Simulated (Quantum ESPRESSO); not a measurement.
# KMnAs: which magnetic order is lowest

Aim: find out which collinear order of KMnAs costs least.

Program: Quantum ESPRESSO 7.5. Level of theory: PBEsol; plane waves with GBRV 1.5 PBEsol potentials, no spin-orbit coupling. Results are calculated unless marked as measured.

This is a report of a sequence of runs, with most program output left out.

**1. The starting structure**

Symmetry: P4/nmm, No. 129, tetragonal system. The conventional cell has a = 4.372 Å, b = 4.372 Å, c = 7.975 Å, α = 90.00°, β = 90.00°, γ = 90.00°. K has 6 As at 3.40 to 4.13 Å and 4 Mn at 3.53 Å and 4 K at 3.94 Å nearest. Mn has 4 As at 2.58 Å and 4 Mn at 3.09 Å and 4 K at 3.53 Å nearest. Nearest to As lie 4 Mn at 2.58 Å and 6 K at 3.40 to 4.13 Å and 4 As at 4.12 Å. Farther neighbours are not listed.

The cell comes from Materials Project 2023-11-01, a database of computed structures, and need not be the stable phase.

**2. Start 1: ferro ++**

The signs are those of the starting moments on the seeded atoms, the atoms that are given a moment.

File pw.in:

```
&CONTROL
  calculation = 'scf'
  prefix = 'pwscf'
  outdir = './tmp'
  pseudo_dir = './pseudo'
  disk_io = 'nowf'
/
&SYSTEM
  ibrav = 0
  nat = 6
  ntyp = 3
  ecutwfc = 40
  ecutrho = 280
  nbnd = 43
  occupations = 'smearing'
  smearing = 'fd'
  degauss = 0.00734986
  nspin = 2
  starting_magnetization(1) = 0
  starting_magnetization(2) = 0.2333
  starting_magnetization(3) = 0
/
&ELECTRONS
  conv_thr = 1.2d-08
  electron_maxstep = 150
  mixing_beta = 0.3
/
ATOMIC_SPECIES
K      39.0983 k_pbesol_v1.4.uspp.F.UPF
Mn     54.9380 mn_pbesol_v1.5.uspp.F.UPF
As     74.9216 as_pbesol_v1.uspp.F.UPF
CELL_PARAMETERS angstrom
   4.3718670000    0.0000000000    0.0000000000
   0.0000000000    4.3718670000    0.0000000000
   0.0000000000    0.0000000000    7.9746310000
ATOMIC_POSITIONS crystal
K       0.5000000000    0.0000000000    0.6528580000
K       0.0000000000    0.5000000000    0.3471420000
Mn      0.5000000000    0.5000000000    0.0000000000
Mn      0.0000000000    0.0000000000    0.0000000000
As      0.5000000000    0.0000000000    0.1707350000
As      0.0000000000    0.5000000000    0.8292650000
K_POINTS automatic
6 6 6 0 0 0
```

On the command line:

```
$ OMP_NUM_THREADS=1 mpirun -n 4 pw.x -nk 4 -in pw.in > pw.out
```

It took 1.8 min on 4 MPI ranks of Arm Neoverse V2, shared host; peak memory 0.85 GiB.

Spin moment in the atom's sphere by atom:

```csv
atom,spin moment in the atom's sphere (μB)
K1,0.04
K2,0.04
Mn3,3.65
Mn4,3.65
As5,-0.05
As6,-0.05
```

This step gave:

```
smearing term TS       : 0.1326 eV
magnetization          : 8.175 μB
absolute magnetization : 8.48 μB
final state            : ferromagnetic
```

Spin density in the ac plane at fractional y = 0.000, with atoms of K and Mn and As within 0.2 Å of it.

Ten even steps from '0' (0.0 e/Å³) to '9' (5.5 e/Å³), each cell a mean:
```
84100000000026
31000000000002
00000000000000
00000000000000
00000000000000
00000000000000
00000000000000
00000000000000
00000000000000
00000000000000
00000000000000
00000000000000
00000000000000
00000000000000
00000000000000
00000000000000
00000000000000
00000000000000
00000000000000
00000000000000
00000000000000
00000000000000
42000000000013
95100000000028
```
Columns run along a (4.4 Å), rows up along c (8.0 Å). Atoms in or near the plane, at fractional coordinates: K at (0.50, 0.65), Mn at (0.00, 0.00), As at (0.50, 0.17).

Valence density in the ac plane at fractional y = 0.000, with atoms of K and Mn and As within 0.2 Å of it. It is the smooth field of the valence electrons, not physical close to the nuclei.

Ten steps, logarithmic in the rise over the least value, from '0' (0 e/Å³) to '9' (16 e/Å³), each cell a mean:
```
99521111111379
76311000001247
32110000000123
11000000000011
00000011100000
00001233310000
00002466531000
00013666652000
00014665652000
00013566642000
00001344421000
00000112110000
00000000000000
00000000000000
00000000000000
00000111110000
00001222211000
00012233321100
00112321232100
01123235232111
11123224232211
43222322332234
87422222222358
99521111112379
```
Columns run along a (4.4 Å), rows up along c (8.0 Å). Atoms in or near the plane, at fractional coordinates: K at (0.50, 0.65), Mn at (0.00, 0.00), As at (0.50, 0.17).

**3. Run 2, typed as antiferro +−**

pw.in, as its differences from that of step 2:

```diff
@@ -10,6 +10,6 @@
   nat = 6
-  ntyp = 3
+  ntyp = 4
   ecutwfc = 40
   ecutrho = 280
-  nbnd = 43
+  nbnd = 39
   occupations = 'smearing'
@@ -20,3 +20,4 @@
   starting_magnetization(2) = 0.2333
-  starting_magnetization(3) = 0
+  starting_magnetization(3) = -0.2333
+  starting_magnetization(4) = 0
 /
@@ -29,3 +30,4 @@
 K      39.0983 k_pbesol_v1.4.uspp.F.UPF
-Mn     54.9380 mn_pbesol_v1.5.uspp.F.UPF
+Mn1    54.9380 mn_pbesol_v1.5.uspp.F.UPF
+Mn2    54.9380 mn_pbesol_v1.5.uspp.F.UPF
 As     74.9216 as_pbesol_v1.uspp.F.UPF
@@ -38,4 +40,4 @@
 K       0.0000000000    0.5000000000    0.3471420000
-Mn      0.5000000000    0.5000000000    0.0000000000
-Mn      0.0000000000    0.0000000000    0.0000000000
+Mn1     0.5000000000    0.5000000000    0.0000000000
+Mn2     0.0000000000    0.0000000000    0.0000000000
 As      0.5000000000    0.0000000000    0.1707350000
```

The job ended after 1.7 min (4 MPI ranks; peak memory 0.84 GiB; 6.8 min of CPU time).

Spin moment in the atom's sphere by atom:

```csv
atom,spin moment in the atom's sphere (μB)
K1,0.00
K2,0.00
Mn3,3.69
Mn4,-3.69
As5,0.00
As6,0.00
```

Numbers from this step:

- smearing term TS: 0.008137 eV
- magnetization: 0 μB
- absolute magnetization: 8.292 μB
- final state: antiferromagnetic

Spin density in the ac plane at fractional y = 0.000, with atoms of K and Mn and As within 0.2 Å of it.

Ten even steps from '_' (-5.4 e/Å³) to '@' (0.0 e/Å³), each cell a mean:
```
..**@@@@@@@@@@@@@@@@@@@@##::
##%%@@@@@@@@@@@@@@@@@@@@%%##
@@@@@@@@@@@@@@@@@@@@@@@@@@@@
@@@@@@@@@@@@@@@@@@@@@@@@@@@@
@@@@@@@@@@@@@@@@@@@@@@@@@@@@
@@@@@@@@@@@@@@@@@@@@@@@@@@@@
@@@@@@@@@@@@@@@@@@@@@@@@@@@@
@@@@@@@@@@@@@@@@@@@@@@@@@@@@
@@@@@@@@@@@@@@@@@@@@@@@@@@@@
@@@@@@@@@@@@@@@@@@@@@@@@@@@@
@@@@@@@@@@@@@@@@@@@@@@@@@@@@
@@@@@@@@@@@@@@@@@@@@@@@@@@@@
@@@@@@@@@@@@@@@@@@@@@@@@@@@@
@@@@@@@@@@@@@@@@@@@@@@@@@@@@
@@@@@@@@@@@@@@@@@@@@@@@@@@@@
@@@@@@@@@@@@@@@@@@@@@@@@@@@@
@@@@@@@@@@@@@@@@@@@@@@@@@@@@
@@@@@@@@@@@@@@@@@@@@@@@@@@@@
@@@@@@@@@@@@@@@@@@@@@@@@@@@@
@@@@@@@@@@@@@@@@@@@@@@@@@@@@
@@@@@@@@@@@@@@@@@@@@@@@@@@@@
@@@@@@@@@@@@@@@@@@@@@@@@@@@@
++%%@@@@@@@@@@@@@@@@@@@@%%**
__++@@@@@@@@@@@@@@@@@@@@**__
```
Columns run along a (4.4 Å), rows up along c (8.0 Å). Atoms in or near the plane, at fractional coordinates: K at (0.50, 0.65), Mn at (0.00, 0.00), As at (0.50, 0.17).

Valence density in the ac plane at fractional y = 0.000, with atoms of K and Mn and As within 0.2 Å of it. It is the smooth field of the valence electrons, not physical close to the nuclei.

Values in e/Å³, 24 rows by 14 columns, each cell a mean:
```
16  9  1  0  0  0  0  0  0  0  0  1  6 16
 6  2  1  0  0  0  0  0  0  0  0  0  2  5
 1  0  0  0  0  0  0  0  0  0  0  0  0  1
 0  0  0  0  0  0  0  0  0  0  0  0  0  0
 0  0  0  0  0  0  0  0  0  0  0  0  0  0
 0  0  0  0  0  0  1  1  1  0  0  0  0  0
 0  0  0  0  0  1  3  3  2  1  0  0  0  0
 0  0  0  0  1  3  3  3  3  1  0  0  0  0
 0  0  0  0  1  3  3  2  3  2  0  0  0  0
 0  0  0  0  1  2  3  3  3  1  0  0  0  0
 0  0  0  0  0  1  1  1  1  0  0  0  0  0
 0  0  0  0  0  0  0  0  0  0  0  0  0  0
 0  0  0  0  0  0  0  0  0  0  0  0  0  0
 0  0  0  0  0  0  0  0  0  0  0  0  0  0
 0  0  0  0  0  0  0  0  0  0  0  0  0  0
 0  0  0  0  0  0  0  0  0  0  0  0  0  0
 0  0  0  0  0  0  0  0  0  0  0  0  0  0
 0  0  0  0  0  0  1  1  1  0  0  0  0  0
 0  0  0  0  0  1  0  0  0  1  0  0  0  0
 0  0  0  0  1  0  1  2  0  1  0  0  0  0
 0  0  0  0  1  0  1  1  0  1  0  0  0  0
 1  1  0  0  0  1  0  0  1  1  0  0  1  1
10  4  1  0  0  0  0  0  0  0  0  1  2  8
15 11  2  0  0  0  0  0  0  0  0  1  7 16
```
Columns run along a (4.4 Å), rows up along c (8.0 Å). Atoms in or near the plane, at fractional coordinates: K at (0.50, 0.65), Mn at (0.00, 0.00), As at (0.50, 0.17).

**4. Run 3 (no spin polarisation)**

File pw.in:

```
&CONTROL
  calculation = 'scf'
  prefix = 'pwscf'
  outdir = './tmp'
  pseudo_dir = './pseudo'
  disk_io = 'nowf'
/
&SYSTEM
  ibrav = 0
  nat = 6
  ntyp = 3
  ecutwfc = 40
  ecutrho = 280
  nbnd = 39
  occupations = 'smearing'
  smearing = 'fd'
  degauss = 0.00734986
/
&ELECTRONS
  conv_thr = 1.2d-08
  electron_maxstep = 150
  mixing_beta = 0.3
/
ATOMIC_SPECIES
K      39.0983 k_pbesol_v1.4.uspp.F.UPF
Mn     54.9380 mn_pbesol_v1.5.uspp.F.UPF
As     74.9216 as_pbesol_v1.uspp.F.UPF
CELL_PARAMETERS angstrom
   4.3718670000    0.0000000000    0.0000000000
   0.0000000000    4.3718670000    0.0000000000
   0.0000000000    0.0000000000    7.9746310000
ATOMIC_POSITIONS crystal
K       0.5000000000    0.0000000000    0.6528580000
K       0.0000000000    0.5000000000    0.3471420000
Mn      0.5000000000    0.5000000000    0.0000000000
Mn      0.0000000000    0.0000000000    0.0000000000
As      0.5000000000    0.0000000000    0.1707350000
As      0.0000000000    0.5000000000    0.8292650000
K_POINTS automatic
6 6 6 0 0 0
```

The job ended after 62 s (4 MPI ranks; peak memory 0.68 GiB; 4.1 min of CPU time).

Read from the output:

| Property | Result |
| --- | --- |
| smearing term TS | 0.3469 eV |
| final state | non-magnetic (no spin polarisation) |

**5. Energies of the orders**

An order is kept where moments of 0.15 μB or more survive with the typed signs; meshes match where a doubled cell samples the same k points as the first cell.

Orders:

```csv
start,final state,typed order kept,energy over the lowest (meV a seeded atom),largest site moment (μB),net moment (μB a cell of the first run),mesh matched,CPU time (s)
ferro ++,ferromagnetic,yes,395.4,3.646,8.175,yes,442
antiferro +-,antiferromagnetic,yes,0,3.688,0,yes,409.3
no spin polarisation,non-magnetic,-,1243,0,0,yes,248.5
```

**6. The lowest state again, with its states saved**

File pw.in:

```
&CONTROL
  calculation = 'scf'
  prefix = 'pwscf'
  outdir = './tmp'
  pseudo_dir = './pseudo'
  disk_io = 'low'
/
&SYSTEM
  ibrav = 0
  celldm(1) = 8
  nat = 6
  ntyp = 4
  ecutwfc = 40
  ecutrho = 280
  nbnd = 43
  occupations = 'smearing'
  smearing = 'fd'
  degauss = 0.00734986
  nspin = 2
  starting_magnetization(1) = 0
  starting_magnetization(2) = 0.2333
  starting_magnetization(3) = -0.2333
  starting_magnetization(4) = 0
/
&ELECTRONS
  conv_thr = 1.2d-08
  electron_maxstep = 150
  mixing_beta = 0.3
/
ATOMIC_SPECIES
K      39.0983 k_pbesol_v1.4.uspp.F.UPF
Mn1    54.9380 mn_pbesol_v1.5.uspp.F.UPF
Mn2    54.9380 mn_pbesol_v1.5.uspp.F.UPF
As     74.9216 as_pbesol_v1.uspp.F.UPF
CELL_PARAMETERS alat
   1.0327039104112    0.0000000000000    0.0000000000000
   0.0000000000000    1.0327039104112    0.0000000000000
   0.0000000000000    0.0000000000000    1.8837335668688
ATOMIC_POSITIONS crystal
K       0.5000000000    0.0000000000    0.6528580000
K       0.0000000000    0.5000000000    0.3471420000
Mn1     0.5000000000    0.5000000000    0.0000000000
Mn2     0.0000000000    0.0000000000    0.0000000000
As      0.5000000000    0.0000000000    0.1707350000
As      0.0000000000    0.5000000000    0.8292650000
K_POINTS automatic
6 6 6 0 0 0
```

It took 1.9 min on 4 MPI ranks; peak memory 0.88 GiB; 7.4 min of CPU time.

Numbers from this step:

| Property | Result |
| --- | --- |
| smearing term TS | 0.008137 eV |
| magnetization | 0 μB |
| absolute magnetization | 8.292 μB |
| final state | antiferromagnetic |
| largest moment | 3.688 μB |

**7. Löwdin moments**

projwfc.x projects the saved states on orthogonalised atomic orbitals of the pseudopotential files.

It took 2.8 s on 4 MPI ranks; peak memory 0.33 GiB.

```csv
atom,moment in the sphere (μB),Löwdin moment (μB),Löwdin charge (e)
K1,0.000,0.000,8.719
K2,0.000,0.000,8.719
Mn3,3.688,4.178,15.253
Mn4,-3.688,-4.178,15.253
As5,0.000,0.000,4.953
As6,0.000,0.000,4.953
```

**8. Results**

```yaml
lowest_state_found: antiferromagnetic (from antiferro +-)
largest_site_moment: 3.69 μB
next_state_with_moments: ferromagnetic, 395 meV a seeded atom higher
state_without_moments: 1243 meV a seeded atom higher
```

**Reading.** The largest moment reads 3.69 μB in the sphere and 4.18 μB by Löwdin projection; a site moment hangs on how space is shared out. Only these 3 starts were compared; other wavevectors, canted and longer-period orders were not. Energies are free energies at an electronic temperature of 1160 K, which lowers moments and differences where the moments are itinerant.

[Logs and program files are shortened in this print: banners, set-up blocks, solver, clock and traceback lines can be left out without a mark of their own.]

[Logs are printed without paths, hosts, clocks, repeated set-up lines and the standing remarks that a program may print on its own settings, such as how far it seeks lower states.]

[Hosts, paths, dates, database ids (printed as entryN), source tags and the programs' standing remarks are cut or masked in the printed files.]

[Where a cell is said to come from a database of computed structures, the database is the Materials Project.]
